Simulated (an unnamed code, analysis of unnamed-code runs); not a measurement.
# A hop of H in BaZrO3 (Pm-3m), charge +1

Aim: the barrier of one jump in BaZrO3 (Pm-3m) at charge +1: H turning about O. The model is a cell of 80 host atoms with 1 H put in; H is the atom that moves.

Main program and level: unnamed code; plane-wave PAW DFT, PBEsol; nudged elastic band between two relaxed defect structures at fixed charge in a uniform background.

This is a report of a sequence of runs, with most program output left out.

## Step 1: Set-up

The cell holds 81 atoms: 16 Ba, 16 Zr, 48 O and 1 H. Cell: a = 11.825 Å, b = 11.825 Å, c = 11.825 Å, α = 60.0°, β = 60.0°, γ = 60.0°. It derives from BaZrO3 (space group Pm-3m). Nearest the centre at fractional (0.416, 0.292, 0.500): H81 at 0.50 Å, O55 at 0.86 Å, Zr4 at 1.47 Å, O40 at 2.25 Å, O18 at 2.25 Å, Ba12 at 2.56 Å, O49 at 2.83 Å, O67 at 2.83 Å. The cell carries charge +1.

The cell's shortest repeat is 11.8 Å.

## Step 2: Relaxation of the start point, charge +1

The ends come first: from an unrelaxed start the top is counted from too high an energy, and the barrier comes out too low. Small random displacements break the symmetry of the ideal sites, so that the defect can distort if it gains by it. The charge of +1 is set by the electron count, and a uniform background keeps the cell neutral.

qp1_c80k1s.start/input.yaml reads:

```yaml
crystal:
  lattice:
    - [0.0, 8.36127347, 8.36127347]
    - [8.36127347, 0.0, 8.36127347]
    - [8.36127347, 8.36127347, 0.0]
  atoms:
    - { symbol: Ba, position: [0.0, 0.0, 0.0] }
    - { symbol: Ba, position: [0.25, 0.25, 0.25] }
    - { symbol: Zr, position: [0.125, 0.125, 0.125] }
    - { symbol: Zr, position: [0.375, 0.375, 0.375] }
    - { symbol: O, position: [0.0, 0.25, 0.0] }
    - { symbol: O, position: [0.25, 0.0, 0.25] }
    - { symbol: O, position: [0.0, 0.0, 0.25] }
    - { symbol: O, position: [0.25, 0.25, 0.0] }
[... 69 atom lines left out ...]
    - { symbol: O, position: [0.75, 0.75, 0.5] }
    - { symbol: O, position: [0.5, 0.75, 0.75] }
    - { symbol: O, position: [0.75, 0.5, 0.5] }
    - { symbol: H, position: [0.416068, 0.333932, 0.5] }
total_charge: 1
basis:
  ecutwfc: 420
  xc_grid: 2
hamiltonian:
  xc: pbesol
kpoints:
  mp_grid: { grid: [1, 1, 1], shift: [0.25, 0.25, 0.25] }
scf:
  occupations: { method: fixed }
  max_iter: 120
output:
  forces: true
relax:
  f_tol: 0.02
  max_steps: 70
  random_displacement: { amplitude: 0.03, seed: 5481 }
```

Started as:

```
dft run input.yaml --threads 8 --pin off --max-ram 14131MiB --backend cpu --events-out ev --progress --plain --runs-dir out
```

Elapsed: 2.8 min, on 8 threads of Arm Neoverse V2, shared host; peak memory 2.5 GiB.

Step by step:

```csv
step,energy less that of the first step (eV),largest force component (eV/Å)
1,0.0000,10.7607
2,-2.5603,2.6467
3,-3.1148,0.8733
4,-3.2599,0.8372
5,-3.2936,0.5542
6,-3.3145,0.1655
7,-3.3657,0.2603
8,-3.3473,0.7027
9,-3.4521,0.1390
10,-3.4985,0.0851
11,-3.5052,0.1161
12,-3.5035,0.0872
13,-3.5064,0.0556
14,-3.5073,0.0094
15,-3.5073,0.0094
```

Relaxation steps 8, 12 were tried and not accepted.

The atoms that moved most (Å, from the sites as typed, ahead of the random displacement, the mean shift of all atoms taken out):

```csv
atom,dx,dy,dz,length
H81,0.112,0.697,0.029,0.707
O59,-0.039,-0.370,0.008,0.372
O40,-0.038,0.350,0.007,0.352
O26,0.277,-0.042,-0.078,0.291
O56,0.276,0.025,-0.079,0.288
O36,0.272,-0.008,-0.046,0.276
O45,-0.245,-0.020,0.048,0.251
O35,-0.243,0.004,0.047,0.247
```

Neighbours of H81 at the end:

```csv
atom,distance (Å)
O55,0.988
O59,2.123
O40,2.133
Zr53,2.386
Zr4,2.392
Ba71,2.567
Ba12,2.597
O57,3.029
O18,3.036
```

This step gave:

```
free energy                                                                                       : -186954.0377 eV
r.m.s. move of the farther half of the atoms                                                      : 0.1303 Å
largest move from the ideal geometry of this structure, a common shift of the far atoms taken out : 0.7259 Å
```

The relaxation gained 3.507 eV and ended with a largest force component of 0.0094 eV/Å.

## Step 3: Relaxation of the end point, charge +1

The end point is relaxed in the same cell and settings, so that the two energies compare. Atoms more than 3.2 Å from the middle of the hop start where the first relaxation left them, the nearer ones on or close to their ideal places, with small random displacements.

qp1_c80k1s.end/input.yaml reads:

```yaml
crystal:
  lattice:
    - [0.0, 8.36127347, 8.36127347]
    - [8.36127347, 0.0, 8.36127347]
    - [8.36127347, 8.36127347, 0.0]
  atoms:
    - { symbol: Ba, position: [-0.00160483, 0.0009214, 0.00130382] }
    - { symbol: Ba, position: [0.24709954, 0.24986372, 0.24883711] }
[... 1 atom line left out ...]
    - { symbol: Zr, position: [0.375, 0.375, 0.375] }
[... 7 atom lines left out ...]
    - { symbol: Ba, position: [0.25, 0.25, 0.75] }
[... 5 atom lines left out ...]
    - { symbol: O, position: [0.25, 0.25, 0.5] }
[... 21 atom lines left out ...]
    - { symbol: O, position: [0.25, 0.5, 0.5] }
[... 8 atom lines left out ...]
    - { symbol: O, position: [0.5, 0.25, 0.25] }
[... 1 atom line left out ...]
    - { symbol: Ba, position: [0.5, 0.0, 0.5] }
[... 1 atom line left out ...]
    - { symbol: Zr, position: [0.625, 0.125, 0.625] }
[... 1 atom line left out ...]
    - { symbol: O, position: [0.5, 0.25, 0.5] }
[... 3 atom lines left out ...]
    - { symbol: O, position: [0.4796115, 0.27083067, 0.72682904] }
[... 7 atom lines left out ...]
    - { symbol: O, position: [0.5, 0.5, 0.25] }
[... 3 atom lines left out ...]
    - { symbol: Ba, position: [0.5, 0.5, 0.5] }
[... 9 atom lines left out ...]
    - { symbol: H, position: [0.416068, 0.25, 0.5] }
total_charge: 1
basis:
  ecutwfc: 420
  xc_grid: 2
hamiltonian:
  xc: pbesol
kpoints:
  mp_grid: { grid: [1, 1, 1], shift: [0.25, 0.25, 0.25] }
scf:
  occupations: { method: fixed }
  max_iter: 120
output:
  forces: true
relax:
  f_tol: 0.02
  max_steps: 70
  random_displacement: { amplitude: 0.01, seed: 5481 }
```

Run time: 2.7 min. Hardware: 8 threads; peak memory 2.5 GiB.

The steps of the relaxation:

```csv
step,energy less that of the first step (eV),largest force component (eV/Å)
1,0.0000,10.6050
2,-2.3689,2.2659
3,-2.9990,0.8470
4,-3.1187,0.6980
5,-3.1584,2.1673
6,-3.2080,0.2349
7,-3.1673,0.3949
8,-3.2343,0.0334
9,-3.2471,0.0707
10,-3.2611,0.0925
11,-3.2573,0.0931
12,-3.2632,0.0947
13,-3.2629,0.0456
14,-3.2639,0.0173
```

Relaxation steps 7, 11, 13 were tried and not accepted.

The atoms that moved most (Å, from the sites as typed, ahead of the random displacement):

```csv
atom,dx,dy,dz,length
H81,-0.030,0.673,-0.123,0.685
O18,0.001,0.342,0.036,0.344
O57,-0.013,-0.282,0.026,0.284
O26,-0.144,-0.011,-0.179,0.230
O59,0.026,0.228,-0.005,0.230
O56,-0.143,-0.011,-0.175,0.226
O16,-0.095,-0.009,-0.196,0.218
O36,-0.166,-0.011,-0.113,0.201
```

Neighbours of H81 at the end:

```csv
atom,distance (Å)
O55,0.986
O18,2.114
O57,2.154
Zr4,2.378
Zr53,2.404
Ba51,2.561
Ba12,2.603
O40,3.000
O59,3.022
```

Numbers from this step:

| Property | Result |
| --- | --- |
| free energy | -186954.0380 eV |
| r.m.s. move of the farther half of the atoms | 0.1316 Å |
| largest move from the ideal geometry of this structure, a common shift of the far atoms taken out | 0.7062 Å |

The relaxation gained 3.264 eV and ended with a largest force component of 0.017 eV/Å. The end lies within 1 meV of the start.

## Step 4: Nudged elastic band, charge +1

3 movable images are laid between the ends on a pair-potential path, which keeps atoms from colliding in the first guess. Each image feels the true force across the path and a spring force along it. The highest image is set to climb to the top of the path.

This step: plane-wave PAW DFT, PBEsol; nudged elastic band between two relaxed defect structures at fixed charge in a uniform background.

qp1_c80k1s.neb/input.yaml reads:

```yaml
crystal:
  lattice:
    - [0.0, 8.36127347, 8.36127347]
    - [8.36127347, 0.0, 8.36127347]
    - [8.36127347, 8.36127347, 0.0]
  atoms:
    - { symbol: Ba, position: [-0.00029577, 7.792e-05, -0.00061716] }
    - { symbol: Ba, position: [0.24840861, 0.24902025, 0.24691613] }
    - { symbol: Zr, position: [0.12403575, 0.12490874, 0.12511987] }
    - { symbol: Zr, position: [0.3655386, 0.38389385, 0.36516603] }
    - { symbol: O, position: [0.01065065, 0.24161296, -0.01162997] }
    - { symbol: O, position: [0.23660164, 0.00771043, 0.26245432] }
    - { symbol: O, position: [-0.00362296, 0.00303642, 0.24810568] }
    - { symbol: O, position: [0.25392265, 0.24575547, 0.0004742] }
    - { symbol: O, position: [-0.00994135, 0.26103007, 0.23802788] }
    - { symbol: O, position: [0.25934701, -0.01058755, 0.01017531] }
    - { symbol: Ba, position: [0.00422678, -0.0018869, 0.49823492] }
    - { symbol: Ba, position: [0.23998959, 0.24574922, 0.75887438] }
    - { symbol: Zr, position: [0.12506989, 0.1253661, 0.62363197] }
    - { symbol: Zr, position: [0.3749502, 0.37489432, 0.87155882] }
    - { symbol: O, position: [0.01488375, 0.24413243, 0.48414611] }
    - { symbol: O, position: [0.23554802, 0.00709471, 0.76350248] }
    - { symbol: O, position: [-0.00487664, 0.00449437, 0.74467931] }
    - { symbol: O, position: [0.25482843, 0.24635645, 0.50249324] }
    - { symbol: O, position: [-0.01079207, 0.26029194, 0.73927203] }
    - { symbol: O, position: [0.26006882, -0.01093501, 0.51023157] }
    - { symbol: Ba, position: [-0.00079046, 0.49945264, -0.0001218] }
    - { symbol: Ba, position: [0.24924465, 0.75435436, 0.24654646] }
    - { symbol: Zr, position: [0.12358598, 0.62632564, 0.12150645] }
    - { symbol: Zr, position: [0.37469955, 0.87621653, 0.37419243] }
    - { symbol: O, position: [0.01785157, 0.74082789, -0.0187168] }
    - { symbol: O, position: [0.22650096, 0.51403432, 0.26861973] }
    - { symbol: O, position: [-0.00510487, 0.50507462, 0.24454008] }
    - { symbol: O, position: [0.25500317, 0.74463994, 0.00345962] }
    - { symbol: O, position: [-0.01399634, 0.76480147, 0.23453723] }
    - { symbol: O, position: [0.26374909, 0.48522047, 0.01317864] }
    - { symbol: Ba, position: [-0.00583157, 0.50050238, 0.50167828] }
    - { symbol: Ba, position: [0.2511345, 0.75039617, 0.74773709] }
    - { symbol: Zr, position: [0.12748154, 0.6224181, 0.62401633] }
    - { symbol: Zr, position: [0.37542494, 0.87505064, 0.87390818] }
    - { symbol: O, position: [0.01778205, 0.73779461, 0.48274399] }
    - { symbol: O, position: [0.23068829, 0.51366443, 0.7684162] }
    - { symbol: O, position: [-0.00181506, 0.50147695, 0.7456095] }
    - { symbol: O, position: [0.25428134, 0.74600065, 0.50185519] }
    - { symbol: O, position: [-0.01361107, 0.76334875, 0.73514642] }
    - { symbol: O, position: [0.27382242, 0.47690594, 0.51807791] }
    - { symbol: Ba, position: [0.49734822, -0.00272986, 0.00497998] }
    - { symbol: Ba, position: [0.75191486, 0.25064259, 0.24699266] }
    - { symbol: Zr, position: [0.62533848, 0.12447018, 0.12343939] }
    - { symbol: Zr, position: [0.87481923, 0.37436497, 0.37454035] }
    - { symbol: O, position: [0.51654822, 0.23910745, -0.01886246] }
    - { symbol: O, position: [0.73332747, 0.01040504, 0.26580484] }
    - { symbol: O, position: [0.49519336, 0.00503142, 0.245366] }
    - { symbol: O, position: [0.7515998, 0.24779166, 0.002196] }
    - { symbol: O, position: [0.4873396, 0.26257247, 0.23901836] }
    - { symbol: O, position: [0.76435056, -0.01449882, 0.01391018] }
    - { symbol: Ba, position: [0.49884823, -0.00026438, 0.50005155] }
    - { symbol: Ba, position: [0.75250645, 0.25141844, 0.74951322] }
    - { symbol: Zr, position: [0.63396793, 0.11536745, 0.63355045] }
    - { symbol: Zr, position: [0.87391839, 0.37504755, 0.87499627] }
    - { symbol: O, position: [0.51452608, 0.24438556, 0.48451883] }
    - { symbol: O, position: [0.73051262, 0.00999932, 0.77258879] }
    - { symbol: O, position: [0.49618233, 0.00500452, 0.74465163] }
    - { symbol: O, position: [0.75577258, 0.24285995, 0.5050884] }
    - { symbol: O, position: [0.48092057, 0.26998719, 0.72490806] }
    - { symbol: O, position: [0.75974579, -0.01071082, 0.51234126] }
    - { symbol: Ba, position: [0.50089517, 0.50141757, -0.00504739] }
    - { symbol: Ba, position: [0.74995258, 0.74995181, 0.24906447] }
    - { symbol: Zr, position: [0.62443887, 0.62472603, 0.12420301] }
    - { symbol: Zr, position: [0.87549092, 0.87431854, 0.37365226] }
    - { symbol: O, position: [0.51496757, 0.74417328, -0.01596376] }
    - { symbol: O, position: [0.73465869, 0.50475826, 0.26439229] }
    - { symbol: O, position: [0.49353171, 0.50515169, 0.24355252] }
    - { symbol: O, position: [0.75503829, 0.74493452, 0.00356286] }
    - { symbol: O, position: [0.48984688, 0.76037479, 0.23918977] }
    - { symbol: O, position: [0.76054952, 0.48969698, 0.00936966] }
    - { symbol: Ba, position: [0.50350572, 0.51155108, 0.49575143] }
    - { symbol: Ba, position: [0.75206852, 0.7453867, 0.75048817] }
    - { symbol: Zr, position: [0.62482183, 0.6261304, 0.62432055] }
    - { symbol: Zr, position: [0.87751076, 0.87235639, 0.8755312] }
    - { symbol: O, position: [0.51401952, 0.74453141, 0.48498616] }
    - { symbol: O, position: [0.73654408, 0.50762475, 0.76247614] }
    - { symbol: O, position: [0.4968066, 0.50344044, 0.74516903] }
    - { symbol: O, position: [0.75430645, 0.74594402, 0.50331336] }
    - { symbol: O, position: [0.48923371, 0.76076025, 0.73845861] }
    - { symbol: O, position: [0.75935308, 0.49006544, 0.50954533] }
    - { symbol: H, position: [0.45299812, 0.30032263, 0.54655686] }
total_charge: 1
basis:
  ecutwfc: 420
  xc_grid: 2
hamiltonian:
  xc: pbesol
kpoints:
  mp_grid: { grid: [1, 1, 1], shift: [0.25, 0.25, 0.25] }
scf:
  occupations: { method: fixed }
  max_iter: 120
output:
  forces: true
neb:
  images: 3
  f_tol: 0.04
  climbing: true
  initial_path: idpp
  max_iterations: 45
  order_check: false
  final_atoms:
    - { symbol: Ba, position: [-0.00122268, -0.00092026, 0.00016147] }
    - { symbol: Ba, position: [0.24946368, 0.24758948, 0.2464064] }
[... 1 atom line left out ...]
    - { symbol: Zr, position: [0.3652262, 0.38354363, 0.36528481] }
[... 7 atom lines left out ...]
    - { symbol: Ba, position: [0.24058905, 0.25274387, 0.75865663] }
[... 5 atom lines left out ...]
    - { symbol: O, position: [0.27409139, 0.22877805, 0.51734965] }
[... 21 atom lines left out ...]
    - { symbol: O, position: [0.25706067, 0.49026517, 0.50647446] }
[... 8 atom lines left out ...]
    - { symbol: O, position: [0.49048391, 0.2596058, 0.23970341] }
[... 1 atom line left out ...]
    - { symbol: Ba, position: [0.50286863, -0.01422866, 0.49623388] }
[... 1 atom line left out ...]
    - { symbol: Zr, position: [0.63342385, 0.11500295, 0.63374072] }
[... 1 atom line left out ...]
    - { symbol: O, position: [0.51648274, 0.2510708, 0.48254774] }
[... 3 atom lines left out ...]
    - { symbol: O, position: [0.49295523, 0.25541818, 0.7413012] }
[... 7 atom lines left out ...]
    - { symbol: O, position: [0.48718373, 0.50878041, 0.24063991] }
[... 3 atom lines left out ...]
    - { symbol: Ba, position: [0.49866217, 0.4985831, 0.50037967] }
[... 9 atom lines left out ...]
    - { symbol: H, position: [0.45231673, 0.19759335, 0.54476197] }
```

The job ended after 8.2 min (8 threads; peak memory 5.1 GiB).

Images along the path:

```csv
image,path (Å),energy (eV),"H81: x, y, z (Å)"
0,0.000,0.0000,"7.081, 8.358, 6.299"
1,0.532,0.0262,"7.020, 8.341, 6.185"
2,1.065,0.1469,"6.732, 8.348, 5.784"
3,1.499,0.0531,"6.409, 8.344, 5.535"
4,1.932,-0.0003,"6.207, 8.337, 5.434"
```

Read from the output:

```
free energy      : -186953.8908 eV
barrier forward  : 0.1469 eV
barrier backward : 0.1472 eV
end less start   : -2.73e-4 eV
hop length       : 1.230 Å
```

Track of the atom that was set to move:

```csv
image,x (Å),y (Å),z (Å),nearest neighbour,distance (Å)
0,7.081,8.358,6.299,O,0.988
1,7.02,8.341,6.185,O,0.982
2,6.732,8.348,5.784,O,0.974
3,6.409,8.344,5.535,O,0.98
4,6.207,8.337,5.434,O,0.986
```

The band met its tolerance of 0.04 eV/Å after 10 iterations, with image 2 on top (the start counts as 0). H81, which moves farthest between the ends, has 1 O at 0.99 Å nearest at the start and 1 O at 0.97 Å at the top.

[end of part 1 of 2]

[Logs are printed without paths, hosts, clocks, repeated set-up lines and the standing remarks that a program may print on its own settings, such as how far it seeks lower states.]

[Hosts, paths, dates, database ids (printed as entryN), source tags and the programs' standing remarks are cut or masked in the printed files.]
